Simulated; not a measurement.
**Collinear magnetic orders of Cr2CdSe4**

A self-consistent run ends on one state, which hangs on the start. Several orders of Cr2CdSe4 are therefore started and their energies compared.

Calculated with an electronic-structure code; PBE with U = 3.5 eV on Cr d; plane-wave spin-polarised DFT, collinear, default PAW files, self-consistent single point.

Report form: the programs' logs are mostly left out.

## (1) The structure

It takes space group Fd-3m (No. 227, cubic). Conventional cell: a = 10.740 Å, b = 10.740 Å, c = 10.740 Å, α = 90.00°, β = 90.00°, γ = 90.00°. Nearest to Cr lie 6 Se at 2.54 Å. Nearest to Cd lie 4 Se at 2.59 Å. Se has 3 Cr at 2.54 Å and 1 Cd at 2.59 Å nearest. Farther neighbours and most contacts between anions are not listed.

Coordinates:

```cif
data_structure
_symmetry_space_group_name_H-M 'P 1'
_symmetry_Int_Tables_number 1
_cell_length_a 7.5943
_cell_length_b 7.5943
_cell_length_c 7.5943
_cell_angle_alpha 60.000
_cell_angle_beta 60.000
_cell_angle_gamma 60.000
_cell_volume 309.71
loop_
_atom_site_label
_atom_site_type_symbol
_atom_site_fract_x
_atom_site_fract_y
_atom_site_fract_z
_atom_site_occupancy
Cr1 Cr 0.62500 0.62500 0.62500 1
Cr2 Cr 0.12500 0.62500 0.62500 1
Cr3 Cr 0.62500 0.62500 0.12500 1
Cr4 Cr 0.62500 0.12500 0.62500 1
Cd5 Cd 0.00000 0.00000 0.00000 1
Cd6 Cd 0.25000 0.25000 0.25000 1
Se7 Se 0.38940 0.38940 0.38940 1
Se8 Se 0.41820 0.86060 0.86060 1
Se9 Se 0.38940 0.38940 0.83180 1
Se10 Se 0.86060 0.41820 0.86060 1
Se11 Se 0.83180 0.38940 0.38940 1
Se12 Se 0.86060 0.86060 0.86060 1
Se13 Se 0.38940 0.83180 0.38940 1
Se14 Se 0.86060 0.86060 0.41820 1
```

## (2) Start 1: ferro ++++

The first start has every moment pointing the same way.

The input, input.yaml:

```yaml
crystal:
  lattice:
    - [0.0, 5.37, 5.37]
    - [5.37, 0.0, 5.37]
    - [5.37, 5.37, 0.0]
  atoms:
    - { symbol: Cr, position: [0.625, 0.625, 0.625], spin: 3.0 }
    - { symbol: Cr, position: [0.125, 0.625, 0.625], spin: 3.0 }
    - { symbol: Cr, position: [0.625, 0.625, 0.125], spin: 3.0 }
    - { symbol: Cr, position: [0.625, 0.125, 0.625], spin: 3.0 }
    - { symbol: Cd, position: [0.0, 0.0, 0.0] }
    - { symbol: Cd, position: [0.25, 0.25, 0.25] }
    - { symbol: Se, position: [0.3894, 0.3894, 0.3894] }
    - { symbol: Se, position: [0.4182, 0.8606, 0.8606] }
    - { symbol: Se, position: [0.3894, 0.3894, 0.8318] }
    - { symbol: Se, position: [0.8606, 0.4182, 0.8606] }
    - { symbol: Se, position: [0.8318, 0.3894, 0.3894] }
    - { symbol: Se, position: [0.8606, 0.8606, 0.8606] }
    - { symbol: Se, position: [0.3894, 0.8318, 0.3894] }
    - { symbol: Se, position: [0.8606, 0.8606, 0.4182] }
magnetization:
  spin_polarized: true
kpoints:
  mp_grid: { grid: [6, 6, 6] }
hamiltonian:
  xc: pbe
  hubbard: { sites: [{ species: Cr, l: d, u_eff: 3.5 }] }
scf:
  occupations: { method: fermi_dirac, width: 0.1 }
checkpoint:
  write: ground.run
  compress: false
  write_wavefunctions: false
  write_every: 100000
output:
  write_density: true
  write_potential: true
  elf: true
  volumetric_format: npy
```

Started as:

```bash
$ dft run input.yaml --threads 8 --pin off --max-ram 15360MiB --backend cpu --events-out ev --progress --plain --runs-dir out
```

The job ended after 31 s (8 threads of Arm Neoverse V2, shared host; peak memory 2.6 GiB; 3.8 min of CPU time).

Site moment by atom:

```csv
atom,site moment (μB)
Cr1,3.14
Cr2,3.14
Cr3,3.14
Cr4,3.14
Cd5,-0.01
Cd6,-0.01
Se7,-0.19
Se8,-0.19
Se9,-0.19
Se10,-0.19
Se11,-0.19
Se12,-0.19
Se13,-0.19
Se14,-0.19
```

The run ends ferromagnetic, with moments up to 3.14 μB.

Spin density in the ac plane at fractional y = 0.389, with atoms of Se within 0.2 Å of it.

Ten even steps from '_' (-5.60 × 1e-2 e/Å³) to '@' (6.98 × 1e-2 e/Å³), each cell a mean:
```
--======--------------====--::..______..::
--======--::::--::::::--====--..__----__..
::======--....++**....--======::__--##--__
::--++++==::__--@@==__::==++++==::..----__
::==++**++==::__::::__..==++**++==::______
::==++****++==::______::==++****++==::....
--==++******++==--::::--==++******++==--::
--====++++++++==============++++++++====--
==============--====++++==================
========--::....::==++++++==--::..::----==
========--..______..--++++==::______..::--
========--::..----__..======::__::==..::--
--========--::++@@--__::====--__::@@**::--
--========------++--__..--====::__--++----
==============--::..__..==++++==::__..::--
--============----::..::==++**++==::..::--
--================------==++****++==------
==========================++******++======
============================++++++++======
==================================--======
========----==----========----::::::::----
```
Columns run along a (7.6 Å), rows up along c (7.6 Å). Atoms in or near the plane, at fractional coordinates: Se at (0.39, 0.39), Se at (0.39, 0.83), Se at (0.86, 0.86), Se at (0.83, 0.39).

Valence density in the ac plane at fractional y = 0.389, with atoms of Se within 0.2 Å of it. It is the smooth field of the valence electrons, not physical close to the nuclei.

Ten steps, logarithmic in the rise over the least value, from '_' (0 e/Å³) to '@' (33 e/Å³), each cell a mean:
```
________....::::::..__________..--====::..
..______..::==++++::..________..==####++::
..______..::++%%%%**::..______..--##@@##==
::..______..==%%@@%%==..______..::++####==
::..______..::==####==::..______..::--==--
....________..::------::..________........
______________............________________
____________________..____________________
__________......____________......________
________....::::....________..::::....____
________..::--==--::..____....--====::..__
________..::++%%%%++::..____..--##%%**::..
..________..==%%@@%%--..____..--##@@%%++::
..________..::**%%%%==::..__..::==%%%%++::
..............::==++--::..____..::==++==::
......::::::......::::....______....::::..
____..::--::..____......____________......
______..::::..____________________________
________......____________________________
__________....________________......______
__________........____________..::::....__
```
Columns run along a (7.6 Å), rows up along c (7.6 Å). Atoms in or near the plane, at fractional coordinates: Se at (0.39, 0.39), Se at (0.39, 0.83), Se at (0.86, 0.86), Se at (0.83, 0.39).

ELF in the ac plane at fractional y = 0.389, with atoms of Se within 0.2 Å of it. It is the smooth field of the valence electrons, not physical close to the nuclei.

Ten even steps from '_' (0.03) to '@' (0.80), each cell a mean:
```
--____==%%@@@@@@@@%%++..__::##@@@@@@@@@@##
##::__--%%@@@@%%%%@@%%==..::**@@%%++++%%@@
@@++..::##@@%%==--##@@##--..==@@@@++::++@@
@@%%--..++@@@@++..==@@@@**::::##@@%%++++@@
@@%%==..::##@@%%++++%%@@##--..--%%@@@@%%@@
@@%%==....::**%%@@%%@@@@##--....--##@@@@@@
##++::......::==##%%%%##++::......::==**##
::......::--::::::==++==::..::----::..::::
______::++####++--........::++####**--..__
______--##@@@@@@##==::__..==##@@@@@@##==..
..____==%%@@@@%%@@%%++::..++%%@@%%@@@@%%++
--..__--##@@%%++==%%%%==..==%%%%++==##@@%%
**::..::++@@@@==..==@@##--::##@@++..--%%@@
##::....::**@@%%==++%%@@++::==%%%%++==%%@@
##--..::::--##@@@@%%@@@@##::::**@@@@%%@@@@
##--::----::--**@@@@@@@@##--..::##@@@@@@@@
**::::--==--::::++##%%##++::....::++##%%%%
--....::----::..::--==--::..........::--==
____....::::......________..::====--..____
______..::----::::..______..++%%%%%%++::__
______--**######**--..____::##@@@@@@@@##--
```
Columns run along a (7.6 Å), rows up along c (7.6 Å). Atoms in or near the plane, at fractional coordinates: Se at (0.39, 0.39), Se at (0.39, 0.83), Se at (0.86, 0.86), Se at (0.83, 0.39).

## (3) Run 2 (antiferro ++−−)

Opposed moments come next; the k mesh has the same density, so that energies compare.

To compare like with like, the orbital state of the lowest run so far is carried over.

The input, input.yaml:

```yaml
crystal:
  lattice:
    - [0.0, 5.37, 5.37]
    - [5.37, 0.0, 5.37]
    - [5.37, 5.37, 0.0]
  atoms:
    - { symbol: Cr, position: [0.625, 0.625, 0.625], spin: 3.0 }
    - { symbol: Cr, position: [0.125, 0.625, 0.625], spin: 3.0 }
    - { symbol: Cr, position: [0.625, 0.625, 0.125], spin: -3.0 }
    - { symbol: Cr, position: [0.625, 0.125, 0.625], spin: -3.0 }
    - { symbol: Cd, position: [0.0, 0.0, 0.0] }
    - { symbol: Cd, position: [0.25, 0.25, 0.25] }
    - { symbol: Se, position: [0.3894, 0.3894, 0.3894] }
    - { symbol: Se, position: [0.4182, 0.8606, 0.8606] }
    - { symbol: Se, position: [0.3894, 0.3894, 0.8318] }
    - { symbol: Se, position: [0.8606, 0.4182, 0.8606] }
    - { symbol: Se, position: [0.8318, 0.3894, 0.3894] }
    - { symbol: Se, position: [0.8606, 0.8606, 0.8606] }
    - { symbol: Se, position: [0.3894, 0.8318, 0.3894] }
    - { symbol: Se, position: [0.8606, 0.8606, 0.4182] }
magnetization:
  spin_polarized: true
kpoints:
  mp_grid: { grid: [6, 6, 6] }
hamiltonian:
  xc: pbe
  hubbard:
    occupation_matrices:
      a0_more:
        matrix:
          - [0.5719, -0.0003, -0.0003, 0.0, -0.0006]
          - [-0.0003, 0.9876, -0.0015, -0.0005, 0.0015]
          - [-0.0003, -0.0015, 0.9876, 0.0005, 0.0015]
          - [0.0, -0.0005, 0.0005, 0.5719, 0.0]
          - [-0.0006, 0.0015, 0.0015, 0.0, 0.9876]
      a0_less:
        matrix:
          - [0.2363, -0.0023, -0.0023, 0.0, -0.0045]
          - [-0.0023, 0.047, 0.0008, -0.0039, -0.0008]
          - [-0.0023, 0.0008, 0.047, 0.0039, -0.0008]
          - [0.0, -0.0039, 0.0039, 0.2363, 0.0]
          - [-0.0045, -0.0008, -0.0008, 0.0, 0.047]
      a1_more:
        matrix:
          - [0.5719, 0.0003, -0.0003, 0.0, 0.0006]
          - [0.0003, 0.9876, 0.0015, 0.0005, 0.0015]
          - [-0.0003, 0.0015, 0.9876, 0.0005, -0.0015]
          - [0.0, 0.0005, 0.0005, 0.5719, 0.0]
          - [0.0006, 0.0015, -0.0015, 0.0, 0.9876]
      a1_less:
        matrix:
          - [0.2363, 0.0023, -0.0023, 0.0, 0.0045]
          - [0.0023, 0.047, -0.0008, 0.0039, -0.0008]
          - [-0.0023, -0.0008, 0.047, 0.0039, 0.0008]
          - [0.0, 0.0039, 0.0039, 0.2363, 0.0]
          - [0.0045, -0.0008, 0.0008, 0.0, 0.047]
      a2_more:
        matrix:
          - [0.5719, 0.0003, 0.0003, 0.0, -0.0006]
          - [0.0003, 0.9876, -0.0015, 0.0005, -0.0015]
          - [0.0003, -0.0015, 0.9876, -0.0005, -0.0015]
          - [0.0, 0.0005, -0.0005, 0.5719, 0.0]
          - [-0.0006, -0.0015, -0.0015, 0.0, 0.9876]
      a2_less:
        matrix:
          - [0.2363, 0.0023, 0.0023, 0.0, -0.0045]
          - [0.0023, 0.047, 0.0008, 0.0039, 0.0008]
          - [0.0023, 0.0008, 0.047, -0.0039, 0.0008]
          - [0.0, 0.0039, -0.0039, 0.2363, 0.0]
          - [-0.0045, 0.0008, 0.0008, 0.0, 0.047]
      a3_more:
        matrix:
          - [0.5719, -0.0003, 0.0003, 0.0, 0.0006]
          - [-0.0003, 0.9876, 0.0015, -0.0005, -0.0015]
          - [0.0003, 0.0015, 0.9876, -0.0005, 0.0015]
          - [0.0, -0.0005, -0.0005, 0.5719, 0.0]
          - [0.0006, -0.0015, 0.0015, 0.0, 0.9876]
      a3_less:
        matrix:
          - [0.2363, -0.0023, 0.0023, 0.0, 0.0045]
          - [-0.0023, 0.047, -0.0008, -0.0039, 0.0008]
          - [0.0023, -0.0008, 0.047, -0.0039, -0.0008]
          - [0.0, -0.0039, -0.0039, 0.2363, 0.0]
          - [0.0045, 0.0008, -0.0008, 0.0, 0.047]
    sites:
      - { site: 0, l: d, u_eff: 3.5, starting_ns: [{ spin: up, occupation_matrix: a0_more }, { spin: down, occupation_matrix: a0_less }] }
      - { site: 1, l: d, u_eff: 3.5, starting_ns: [{ spin: up, occupation_matrix: a1_more }, { spin: down, occupation_matrix: a1_less }] }
      - { site: 2, l: d, u_eff: 3.5, starting_ns: [{ spin: up, occupation_matrix: a2_less }, { spin: down, occupation_matrix: a2_more }] }
      - { site: 3, l: d, u_eff: 3.5, starting_ns: [{ spin: up, occupation_matrix: a3_less }, { spin: down, occupation_matrix: a3_more }] }
scf:
  occupations: { method: fermi_dirac, width: 0.1 }
  lower_state_search: "off"
checkpoint:
  write: ground.run
  compress: false
  write_wavefunctions: false
  write_every: 100000
```

Run time: 1.9 min. Hardware: 8 threads; peak memory 5.5 GiB.

Site moment by atom:

```csv
atom,site moment (μB)
Cr1,3.08
Cr2,3.08
Cr3,-3.08
Cr4,-3.08
Cd5,0.00
Cd6,0.00
Se7,0.06
Se8,0.06
Se9,-0.06
Se10,-0.06
Se11,0.06
Se12,0.06
Se13,-0.06
Se14,-0.06
```

The run ends antiferromagnetic, with moments up to 3.08 μB, 20.2 meV an atom above the first run in free energy.

## (4) Order 3, typed as ferri +++−

A self-consistent run from these starting moments shows which magnetic state they lead to.

The shells start from the occupation matrices of the lowest run so far, in the hope that the orders share one orbital state.

input.yaml, as its differences from that of step 3:

```diff
@@ -8,3 +8,3 @@
     - { symbol: Cr, position: [0.125, 0.625, 0.625], spin: 3.0 }
-    - { symbol: Cr, position: [0.625, 0.625, 0.125], spin: -3.0 }
+    - { symbol: Cr, position: [0.625, 0.625, 0.125], spin: 3.0 }
     - { symbol: Cr, position: [0.625, 0.125, 0.625], spin: -3.0 }
@@ -87,3 +87,3 @@
       - { site: 1, l: d, u_eff: 3.5, starting_ns: [{ spin: up, occupation_matrix: a1_more }, { spin: down, occupation_matrix: a1_less }] }
-      - { site: 2, l: d, u_eff: 3.5, starting_ns: [{ spin: up, occupation_matrix: a2_less }, { spin: down, occupation_matrix: a2_more }] }
+      - { site: 2, l: d, u_eff: 3.5, starting_ns: [{ spin: up, occupation_matrix: a2_more }, { spin: down, occupation_matrix: a2_less }] }
       - { site: 3, l: d, u_eff: 3.5, starting_ns: [{ spin: up, occupation_matrix: a3_less }, { spin: down, occupation_matrix: a3_more }] }
```

Elapsed: 94 s, on 8 threads; peak memory 5.5 GiB; 12 min of CPU time.

Site moment by atom:

```csv
atom,site moment (μB)
Cr1,3.11
Cr2,3.11
Cr3,3.11
Cr4,-3.05
Cd5,0.00
Cd6,0.00
Se7,-0.06
Se8,-0.06
Se9,-0.06
Se10,-0.18
Se11,-0.06
Se12,-0.06
Se13,-0.18
Se14,-0.06
```

The run ends ferrimagnetic, with moments up to 3.11 μB, 15.2 meV an atom above the first run in free energy.

## (5) Energies of the orders

Lowest of the starts tried; no proof of the ground state. Ranking, by row:

```csv
typed order,final state,order kept,energy over the lowest (meV an atom),energy (meV a magnetic atom),largest moment (μB),net moment (μB a cell),atoms
ferro ++++,ferromagnetic,yes,0,0,3.145,12.01,14
ferri +++-,ferrimagnetic,yes,15.15,53.04,3.113,6.004,14
antiferro ++--,antiferromagnetic,yes,20.16,70.56,3.081,0,14
```

## (6) Do the couplings give these energies?

Couplings from a run on the lowest state (constrained moments), the nearest shells, then any above a tenth of the largest J:

```csv
pair,distance (Å),mean J (meV),range within the shell (meV)
Cr–Cr,3.80,9.02,0
Cr–Cr,6.58,0.0958,0
Cr–Cr,7.59,-0.574,0.099
Cr–Cr,8.49,-0.0188,0
Cr–Cr,10.05,-0.00514,0
```

With E = −Σ J e·e over ordered pairs, summed pair by pair out to 10.74 Å, the orders cost (meV a magnetic atom):

```csv
typed order,self-consistent,from the couplings
ferro ++++,0.0,0.0
ferri +++-,53.0,54.9
antiferro ++--,70.6,73.2
```

## (7) What came out

- lowest state found: ferromagnetic (typed ferro ++++)
- largest site moment in that state: 3.14 μB
- net moment a cell in that state: 12.0 μB
- next state: ferrimagnetic, 53.0 meV a magnetic atom higher

In words: Of the runs that finished, the ferromagnetic state from the start «ferro ++++» lies lowest, with moments up to 3.14 μB, 53 meV a magnetic atom below the next, a ferrimagnetic state. The moments on Cr change by no more than 4 % between the orders, so they keep their size. The couplings rank the orders as the self-consistent runs do; the largest miss is 2.68 meV, on an order at 70.6 meV.

**Limits.** Only 3 distinct collinear end states were compared; further patterns, canted and longer-period orders are not in the ranking. The cell is a database entry; whether it is the phase that this substance takes at low temperature was not checked, so the results belong to this structure alone.

[Logs and program files are shortened in this print: banners, set-up blocks, solver, clock and traceback lines can be left out without a mark of their own.]

[Logs are printed without paths, hosts, clocks, repeated set-up lines and the standing remarks that a program may print on its own settings, such as how far it seeks lower states.]

[Hosts, paths, dates, database ids (printed as entryN), source tags and the programs' standing remarks are cut or masked in the printed files.]

[Where a cell is said to come from a database of computed structures, the database is the Materials Project.]
